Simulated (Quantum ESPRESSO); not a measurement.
# AgBr (Fm-3m): a volume series of phonon spectra, part 2 of 8

Aim: how the vibrations of AgBr shift with volume, and the expansion that follows.

Experimental results on record:
- volume expansion coefficient 102.3 1e-6/K near room temperature (given in “Descriptors for thermal expansion in solids”, 2017, arXiv:1701.03966)

Quantum ESPRESSO 7.5; DFT PBE, scalar-relativistic, plane waves, GBRV ultrasoft pseudopotentials.

So far. Step 2 (A first coarse run): The start is under 1.8 GPa at this level and looks like an insulator or semiconductor on this mesh.

The database entry behind the starting cell differs from later determinations by our own check (about 0.6 % short of the room-temperature cell), so it need not match the best structure at ambient conditions.

## 3. Relaxation

Phonons are second derivatives about a minimum, so cell and atoms are relaxed first, inside the symmetry of the start.

Input file relax.in:

```
 &control
    calculation='vc-relax',
    prefix='x',
    outdir='./tmp',
    pseudo_dir='./pseudo',
    tprnfor=.true.,
    tstress=.true.,
    forc_conv_thr=2.0d-05,
    etot_conv_thr=1.0d-07,
    nstep=40,
 /
 &system
    ibrav=0,
    nat=2,
    ntyp=2,
    ecutwfc=40.0,
    ecutrho=240.0,
    occupations='fixed',
    nbnd=15,
 /
 &electrons
    conv_thr=1.0d-11,
    mixing_beta=0.7,
    electron_maxstep=100,
 /
 &ions
 /
 &cell
    press_conv_thr=0.1,
 /
ATOMIC_SPECIES
 Ag    107.8682  Ag.upf
 Br     79.9040  Br.upf
CELL_PARAMETERS angstrom
     0.000000000    2.870150000    2.870150000
     2.870150000    0.000000000    2.870150000
     2.870150000    2.870150000    0.000000000
ATOMIC_POSITIONS crystal
 Ag     0.000000000   0.000000000   0.000000000
 Br     0.500000000   0.500000000   0.500000000
K_POINTS automatic
 8 8 8 0 0 0
```

The run is started by

```bash
OMP_NUM_THREADS=1 mpirun -n 4 pw.x -nk 4 -in relax.in > relax.out
```

The program printed:

```text
[banner, memory and clock lines left out]
Program PWSCF v.7.5

     Message from routine setup:
     using ibrav=0 with symmetry is DISCOURAGED, use correct ibrav instead

     G-vector sticks info

     bravais-lattice index     =            0
     lattice parameter (alat)  =       7.6704  a.u.
     unit-cell volume          =     319.1100 (a.u.)^3
     number of atoms/cell      =            2
     number of atomic types    =            2
     number of electrons       =        26.00
     number of Kohn-Sham states=           15
     kinetic-energy cutoff     =      40.0000  Ry
     charge density cutoff     =     240.0000  Ry
     scf convergence threshold =      1.0E-11
     mixing beta               =       0.7000
     number of iterations used =            8  plain     mixing
     energy convergence thresh.=      1.0E-07
     force convergence thresh. =      2.0E-05
     press convergence thresh. =      1.0E-01
     Exchange-correlation=  SLA  PW   PBX  PBC
                           (   1   4   3   4   0   0   0)
     nstep                     =           40

     celldm(1)=   7.670408  celldm(2)=   0.000000  celldm(3)=   0.000000
     celldm(4)=   0.000000  celldm(5)=   0.000000  celldm(6)=   0.000000

     crystal axes: (cart. coord. in units of alat)
               a(1) = (   0.000000   0.707107   0.707107 )
               a(2) = (   0.707107   0.000000   0.707107 )
               a(3) = (   0.707107   0.707107   0.000000 )

     reciprocal axes: (cart. coord. in units 2 pi/alat)
               b(1) = ( -0.707107  0.707107  0.707107 )
               b(2) = (  0.707107 -0.707107  0.707107 )
               b(3) = (  0.707107  0.707107 -0.707107 )

     PseudoPot. # 1 for Ag read from file:
     ./pseudo/Ag.upf
     Pseudo is Ultrasoft + core correction, Zval = 19.0
     Using radial grid of  887 points,  6 beta functions with:
                l(1) =   0
                l(2) =   0
                l(3) =   1
                l(4) =   1
                l(5) =   2
                l(6) =   2
     Q(r) pseudized with  6 coefficients,  rinner =    1.300   1.300   1.300
                                                       1.300   1.300

     PseudoPot. # 2 for Br read from file:
     ./pseudo/Br.upf
     Pseudo is Ultrasoft + core correction, Zval =  7.0
     Using radial grid of  879 points,  6 beta functions with:
                l(1) =   0
                l(2) =   0
                l(3) =   1
                l(4) =   1
                l(5) =   2
                l(6) =   2
     Q(r) pseudized with  8 coefficients,  rinner =    1.100   1.100   1.100
                                                       1.100   1.100

     atomic species   valence    mass     pseudopotential
     Ag               19.00   107.86820     Ag( 1.00)
     Br                7.00    79.90400     Br( 1.00)

     48 Sym. Ops., with inversion, found

   Cartesian axes

     site n.     atom                  positions (alat units)
         1        Ag     tau(   1) = (   0.0000000   0.0000000   0.0000000  )
         2        Br     tau(   2) = (   0.7071068   0.7071068   0.7071068  )

     number of k points=    29
                       cart. coord. in units 2pi/alat
        k(    1) = (   0.0000000   0.0000000   0.0000000), wk =   0.0039062
        k(    2) = (   0.0883883   0.0883883  -0.0883883), wk =   0.0312500
        k(    3) = (   0.1767767   0.1767767  -0.1767767), wk =   0.0312500
        k(    4) = (   0.2651650   0.2651650  -0.2651650), wk =   0.0312500
        k(    5) = (  -0.3535534  -0.3535534   0.3535534), wk =   0.0156250
        k(    6) = (   0.1767767   0.0000000   0.0000000), wk =   0.0234375
        k(    7) = (   0.2651650   0.0883883  -0.0883883), wk =   0.0937500
        k(    8) = (   0.3535534   0.1767767  -0.1767767), wk =   0.0937500
        k(    9) = (  -0.2651650  -0.4419417   0.4419417), wk =   0.0937500
        k(   10) = (  -0.1767767  -0.3535534   0.3535534), wk =   0.0937500
        k(   11) = (  -0.0883883  -0.2651650   0.2651650), wk =   0.0937500
        k(   12) = (   0.0000000  -0.1767767   0.1767767), wk =   0.0468750
        k(   13) = (   0.3535534   0.0000000   0.0000000), wk =   0.0234375
        k(   14) = (   0.4419417   0.0883883  -0.0883883), wk =   0.0937500
        k(   15) = (  -0.1767767  -0.5303301   0.5303301), wk =   0.0937500
        k(   16) = (  -0.0883883  -0.4419417   0.4419417), wk =   0.0937500
[...]
Dense  grid:    19987 G-vectors     FFT dimensions: (  40,  40,  40)

     Smooth grid:    10969 G-vectors     FFT dimensions: (  32,  32,  32)

     Check: negative core charge=   -0.000001

     Initial potential from superposition of free atoms

     starting charge      25.4999, renormalised to      26.0000
     Starting wfcs are   17 randomized atomic wfcs

     per-process dynamical memory:    37.1 Mb

     Self-consistent Calculation

     iteration #  1     ecut=    40.00 Ry     beta= 0.70
     Davidson diagonalization with overlap
     ethr =  1.00E-02,  avg # of iterations =  2.7

     total energy              =    -342.13922379 Ry
     estimated scf accuracy    <       0.67200448 Ry

     iteration #  2     ecut=    40.00 Ry     beta= 0.70
     Davidson diagonalization with overlap
     ethr =  2.58E-03,  avg # of iterations =  2.3

     total energy              =    -342.38621856 Ry
     estimated scf accuracy    <       0.75204666 Ry

     iteration #  3     ecut=    40.00 Ry     beta= 0.70
     Davidson diagonalization with overlap
     ethr =  2.58E-03,  avg # of iterations =  2.0

     total energy              =    -342.51118840 Ry
     estimated scf accuracy    <       0.00825979 Ry

     iteration #  4     ecut=    40.00 Ry     beta= 0.70
     Davidson diagonalization with overlap
     ethr =  3.18E-05,  avg # of iterations =  2.6

     total energy              =    -342.51330906 Ry
     estimated scf accuracy    <       0.00009061 Ry

     iteration #  5     ecut=    40.00 Ry     beta= 0.70
     Davidson diagonalization with overlap
     ethr =  3.49E-07,  avg # of iterations =  3.2

     total energy              =    -342.51334945 Ry
     estimated scf accuracy    <       0.00000881 Ry

     iteration #  6     ecut=    40.00 Ry     beta= 0.70
     Davidson diagonalization with overlap
     ethr =  3.39E-08,  avg # of iterations =  2.0

     total energy              =    -342.51335103 Ry
     estimated scf accuracy    <       0.00000229 Ry

     iteration #  7     ecut=    40.00 Ry     beta= 0.70
     Davidson diagonalization with overlap
     ethr =  8.79E-09,  avg # of iterations =  2.0

     total energy              =    -342.51335161 Ry
[...]
1.100   1.100

     atomic species   valence    mass     pseudopotential
     Ag               19.00   107.86820     Ag( 1.00)
     Br                7.00    79.90400     Br( 1.00)

     48 Sym. Ops., with inversion, found

   Cartesian axes

     site n.     atom                  positions (alat units)
         1        Ag     tau(   1) = (  -0.0000000  -0.0000000   0.0000000  )
         2        Br     tau(   2) = (   0.7165663   0.7165663   0.7165663  )

     number of k points=    29
                       cart. coord. in units 2pi/alat
[...]
k(   22) = (   0.3488861   0.1744430   0.0000000), wk =   0.0937500
        k(   23) = (  -0.2616646  -0.4361076   0.6105506), wk =   0.1875000
        k(   24) = (  -0.1744430  -0.3488861   0.5233291), wk =   0.0937500
        k(   25) = (  -0.1744430  -0.5233291   0.6977722), wk =   0.0937500
        k(   26) = (  -0.0872215  -0.4361076   0.6105506), wk =   0.1875000
        k(   27) = (   0.0000000  -0.3488861   0.5233291), wk =   0.0937500
        k(   28) = (  -0.6977722   0.1744430   0.0000000), wk =   0.0468750
        k(   29) = (  -0.6977722   0.3488861   0.0000000), wk =   0.0234375

     Dense  grid:    20827 G-vectors     FFT dimensions: (  40,  40,  40)

     Smooth grid:    11311 G-vectors     FFT dimensions: (  32,  32,  32)

     Check: negative core charge=   -0.000001

     Initial potential from superposition of free atoms

     starting charge      25.4999, renormalised to      26.0000
     Starting wfcs are   17 randomized atomic wfcs

     per-process dynamical memory:    41.9 Mb

     Self-consistent Calculation

[...]
total energy              =    -342.51463417 Ry
[...]
iteration #  6     ecut=    40.00 Ry     beta= 0.70
     Davidson diagonalization with overlap
     ethr =  1.01E-07,  avg # of iterations =  2.0

     total energy              =    -342.51463782 Ry
     estimated scf accuracy    <       0.00000125 Ry

     iteration #  7     ecut=    40.00 Ry     beta= 0.70
     Davidson diagonalization with overlap
     ethr =  4.82E-09,  avg # of iterations =  2.8

     total energy              =    -342.51463836 Ry
     estimated scf accuracy    <       0.00000058 Ry

     iteration #  8     ecut=    40.00 Ry     beta= 0.70
     Davidson diagonalization with overlap
     ethr =  2.23E-09,  avg # of iterations =  2.0

     total energy              =    -342.51463848 Ry
     estimated scf accuracy    <          1.4E-09 Ry

     iteration #  9     ecut=    40.00 Ry     beta= 0.70
     Davidson diagonalization with overlap
     ethr =  5.23E-12,  avg # of iterations =  3.7

     total energy              =    -342.51463848 Ry
     estimated scf accuracy    <          1.6E-09 Ry

     iteration # 10     ecut=    40.00 Ry     beta= 0.70
     Davidson diagonalization with overlap
     ethr =  5.23E-12,  avg # of iterations =  2.0

     total energy              =    -342.51463848 Ry
     estimated scf accuracy    <          1.2E-11 Ry

     iteration # 11     ecut=    40.00 Ry     beta= 0.70
     Davidson diagonalization with overlap
     ethr =  1.00E-13,  avg # of iterations =  2.0

     total energy              =    -342.51463848 Ry
     estimated scf accuracy    <          6.1E-13 Ry

     iteration # 12     ecut=    40.00 Ry     beta= 0.70
     Davidson diagonalization with overlap
     ethr =  1.00E-13,  avg # of iterations =  1.0

     total energy              =    -342.51463848 Ry
     estimated scf accuracy    <          4.4E-13 Ry

     iteration # 13     ecut=    40.00 Ry     beta= 0.70
     Davidson diagonalization with overlap
     ethr =  1.00E-13,  avg # of iterations =  1.0

     End of self-consistent calculation

          k = 0.0000 0.0000 0.0000 (  1411 PWs)   bands (ev):

[...]
k = 0.0872 0.0872-0.0872 (  1423 PWs)   bands (ev):

[...]
k = 0.1744 0.1744-0.1744 (  1405 PWs)   bands (ev):

[...]
k = 0.2617 0.2617-0.2617 (  1423 PWs)   bands (ev):

[...]
k = 0.1744 0.0000-0.0000 (  1419 PWs)   bands (ev):

[...]
k = 0.2617 0.0872-0.0872 (  1413 PWs)   bands (ev):

[...]
k = 0.3489 0.1744-0.1744 (  1424 PWs)   bands (ev):

[...]
k = 0.0000-0.1744 0.1744 (  1406 PWs)   bands (ev):

[...]
k = 0.3489 0.0000-0.0000 (  1427 PWs)   bands (ev):

[...]
k = 0.4361 0.0872-0.0872 (  1420 PWs)   bands (ev):

[...]
k =-0.0872-0.4361 0.4361 (  1426 PWs)   bands (ev):

[...]
k = 0.0000-0.3489 0.3489 (  1414 PWs)   bands (ev):

[...]
k = 0.5233-0.0000 0.0000 (  1407 PWs)   bands (ev):

[...]
k =-0.0872-0.6106 0.6106 (  1416 PWs)   bands (ev):

[...]
k =-0.0000-0.5233 0.5233 (  1422 PWs)   bands (ev):

[...]
k =-0.6978-0.0000 0.0000 (  1428 PWs)   bands (ev):

[...]
k = 0.3489 0.1744 0.0000 (  1411 PWs)   bands (ev):

   -82.4633 -45.9801 -45.9796 -45.9795  -7.0073   3.2701   4.0048   4.3722
     5.0059   5.1298   5.6125   5.8241   6.9743  11.2320  13.7879

          k =-0.2617-0.4361 0.6106 (  1418 PWs)   bands (ev):

   -82.4633 -45.9806 -45.9798 -45.9796  -6.9022   3.0718   3.7363   4.0073
     5.0889   5.1958   5.4981   6.1331   7.1081  11.7531  13.1751

          k =-0.1744-0.3489 0.5233 (  1422 PWs)   bands (ev):

   -82.4633 -45.9807 -45.9800 -45.9796  -6.8574   3.0116   3.7160   3.7365
     5.1467   5.1986   5.4680   6.4213   6.9859  11.9943  12.8505

          k =-0.1744-0.5233 0.6978 (  1421 PWs)   bands (ev):

   -82.4633 -45.9806 -45.9799 -45.9798  -6.8860   3.2975   4.0115   4.2813
     5.0635   5.2021   5.5524   5.5694   6.3678  10.5118  14.7228

          k =-0.0872-0.4361 0.6106 (  1424 PWs)   bands (ev):

   -82.4633 -45.9805 -45.9802 -45.9798  -6.8415   3.4532   3.7559   3.9669
     5.1221   5.2380   5.4202   5.7500   6.3566  11.0036  14.2578

          k = 0.0000-0.3489 0.5233 (  1427 PWs)   bands (ev):

   -82.4633 -45.9806 -45.9802 -45.9798  -6.8483   3.2521   3.7533   3.9057
     5.1721   5.1908   5.5722   5.6299   6.7718  11.6275  13.6092

          k =-0.6978 0.1744 0.0000 (  1418 PWs)   bands (ev):

   -82.4633 -45.9806 -45.9800 -45.9799  -6.8429   3.6281   4.0103   4.2672
     5.2299   5.2790   5.2855   5.3397   5.8887  10.0388  14.7591

          k =-0.6978 0.3489 0.0000 (  1424 PWs)   bands (ev):

   -82.4633 -45.9803 -45.9803 -45.9800  -6.8290   3.5973   3.8626   3.8626
     5.2854   5.2857   5.3900   5.3900   6.1263  11.2781  14.6907

     highest occupied, lowest unoccupied level (ev):     7.5480    8.2297

!    total energy              =    -342.51463848 Ry
     estimated scf accuracy    <          6.6E-15 Ry

     The total energy is the sum of the following terms:
     one-electron contribution =    -196.94428540 Ry
     hartree contribution      =     106.96103748 Ry
     xc contribution           =     -55.15857266 Ry
     ewald contribution        =    -197.37281790 Ry

     convergence has been achieved in  13 iterations

     Forces acting on atoms (cartesian axes, Ry/au):

     atom    1 type  1   force =     0.00000000    0.00000000    0.00000000
     atom    2 type  2   force =     0.00000000    0.00000000   -0.00000000

     Total force =     0.000000     Total SCF correction =     0.000000

     Computing stress (Cartesian axis) and pressure

          total   stress  (Ry/bohr**3)                   (kbar)     P=       -0.78
  -0.00000531   0.00000000   0.00000000           -0.78        0.00        0.00
   0.00000000  -0.00000531  -0.00000000            0.00       -0.78       -0.00
   0.00000000   0.00000000  -0.00000531            0.00        0.00       -0.78

     XML data file, charge density, pseudopotentials, collected wavefunctions
```

Elapsed: 13 s, on 4 MPI ranks of Intel Xeon 6975P-C (Granite Rapids), shared host; 52 s of CPU time.

Relaxation path:

| step | energy less that of the first step (eV) | largest force (eV/Å) | volume (Å³) |
| --- | --- | --- | --- |
| 1 | 0.0000 | 0.0000 | 47.29 |
| 2 | -0.0040 | 0.0000 | 47.71 |
| 3 | -0.0072 | 0.0000 | 48.18 |
| 4 | -0.0097 | 0.0000 | 48.88 |
| 5 | -0.0100 | 0.0000 | 49.19 |
| 6 | -0.0100 | 0.0000 | 49.21 |
| 7 | -0.0175 | 0.0000 | 49.21 |

| conventional cell, symmetrised | before | after | change |
| --- | --- | --- | --- |
| a (Å) | 5.740 | 5.817 | +1.3 % |
| b (Å) | 5.740 | 5.817 | +1.3 % |
| c (Å) | 5.740 | 5.817 | +1.3 % |
| volume (Å³/atom) | 23.64 | 24.61 | +4.1 % |

Final coordinates:

```cif
data_structure
_symmetry_space_group_name_H-M 'P 1'
_symmetry_Int_Tables_number 1
_cell_length_a 4.1133
_cell_length_b 4.1133
_cell_length_c 4.1133
_cell_angle_alpha 60.000
_cell_angle_beta 60.000
_cell_angle_gamma 60.000
_cell_volume 49.21
loop_
_atom_site_label
_atom_site_type_symbol
_atom_site_fract_x
_atom_site_fract_y
_atom_site_fract_z
_atom_site_occupancy
Ag1 Ag 0.00000 0.00000 0.00000 1
Br2 Br 0.50000 0.50000 0.50000 1
```

This step gave:

* volume per atom: 24.61 Å³
* pressure: -0.078 GPa
* gap on the k-mesh: 0.6817 eV

After the last step pw.x solved the final cell once more on a basis chosen for it, which moves the energy without moving the atoms.

(Part 2 of 8 ends here.)

[Logs are printed without paths, hosts, clocks, repeated set-up lines and the standing remarks that a program may print on its own settings, such as how far it seeks lower states.]

[Hosts, paths, dates, database ids (printed as entryN), source tags and the programs' standing remarks are cut or masked in the printed files.]

[A step with changed settings may run another functional than the one named; its input shows which.]

[Pressures of single members of a volume series are the stress at the run's cutoff; with an incomplete basis they can lie off −dE/dV of the same runs, and they are not shown converged.]
